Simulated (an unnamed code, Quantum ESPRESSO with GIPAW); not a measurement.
# BeF2: reducing one 19F shielding tensor by hand

A GIPAW calculation (PBE, plane-wave PAW, Quantum ESPRESSO with GIPAW in a patched development version; no macroscopic shape term) gives this shielding tensor, in ppm and Cartesian axes, for one F site of BeF2 (atom 1; bound to Be2; site symmetry 1):

```
    346.95      -12.77      -13.28
    -12.49      359.68       14.62
    -12.44       15.40      353.46
```

The cell is the P3_121 form of a database entry, atoms relaxed, static and at 0 K.

Reference lines, from the same functional and files: 19F: δ = (115.5 − σ) / 1.179, zero at CFCl3, fitted to 7 measured values, from BaF2, CdF2, KF, LiF, MgF2, NaF and ZnF2, with a scatter of 6.5 ppm r.m.s. (CaF2 fall off this line, as semilocal functionals put their cations' empty d or f shells too low, and are left out), on σ without the shape term. Kinds of site that fitted badly were split off after the misses were seen, so the scatter is that of the points kept.

**Task.** Find the isotropic shielding, the principal values, span and skew, and the reduced anisotropy and asymmetry, and turn them into shifts.

1. The isotropic value is a third of the trace: (346.95 + 359.68 + 353.46) / 3 = 353.4 ppm.

2. Line positions depend to first order on the symmetric part alone, (σ + σᵀ)/2. The antisymmetric part, at most 0.4 ppm here, drops out. Less the isotropic value, the symmetric part is

```
     -6.41      -12.63      -12.86
    -12.63        6.32       15.01
    -12.86       15.01        0.10
```

3. For this traceless matrix D, let p = tr(D²)/6 = 196.9 and q = det(D)/2 = 2628. With φ = arccos(q / p^(3/2)) / 3 = 5.99°, the eigenvalues are 2√p cos(φ + 120°·m): 27.9, -11.4 and -16.5. So σ11 = 336.9, σ22 = 341.9 and σ33 = 381.3 ppm.

4. Span Ω = σ33 − σ11 = 44.4 ppm. Skew κ = 3(σ_iso − σ22)/Ω = 0.77.

5. In the Haeberlen order, zz is the value farthest from σ_iso (381.3), yy the nearest (341.9). The reduced anisotropy is σ_zz − σ_iso = 27.9 ppm and η = (σ_yy − σ_xx)/(σ_zz − σ_iso) = 0.18.

6. On the shift scale δ = (115.5 − σ) / 1.179: δ_iso = -201.7 ppm, δ11 = -187.7, δ22 = -192.0, δ33 = -225.4 ppm. From the shielding alone, a static powder pattern of a rigid site has its edges at δ11 and δ33 and its peak at δ22; dipolar couplings among these abundant spins would blur it. The line's scatter, 6.5 ppm, is the least error to expect on δ_iso. The slope was fitted to isotropic values, so its use on principal values is an assumption.

Wall times in the study that this comes from, which may hold more runs than are used here (PBE, BeF2, 9 atoms, k-mesh 4×4×3, cutoff 55 Ry), all on 4 MPI ranks of Arm Neoverse V2, shared host:

| program | run | wall time |
| --- | --- | --- |
| Quantum ESPRESSO's pw.x | SCF | 17 s |
| Quantum ESPRESSO's gipaw.x | NMR shieldings | 2.4 min |

Each time is that of one step. Some steps read the files of earlier runs, which need not all be listed here.

[Banner, clock, file and message-heading lines were taken out of the pw.x and gipaw.x logs.]

[Logs are printed without paths, hosts, clocks, repeated set-up lines and the standing remarks that a program may print on its own settings, such as how far it seeks lower states.]

[Hosts, paths, dates, database ids (printed as entryN), source tags and the programs' standing remarks are cut or masked in the printed files.]

[This study's Quantum ESPRESSO runs used a patched development version (8.0dev).]
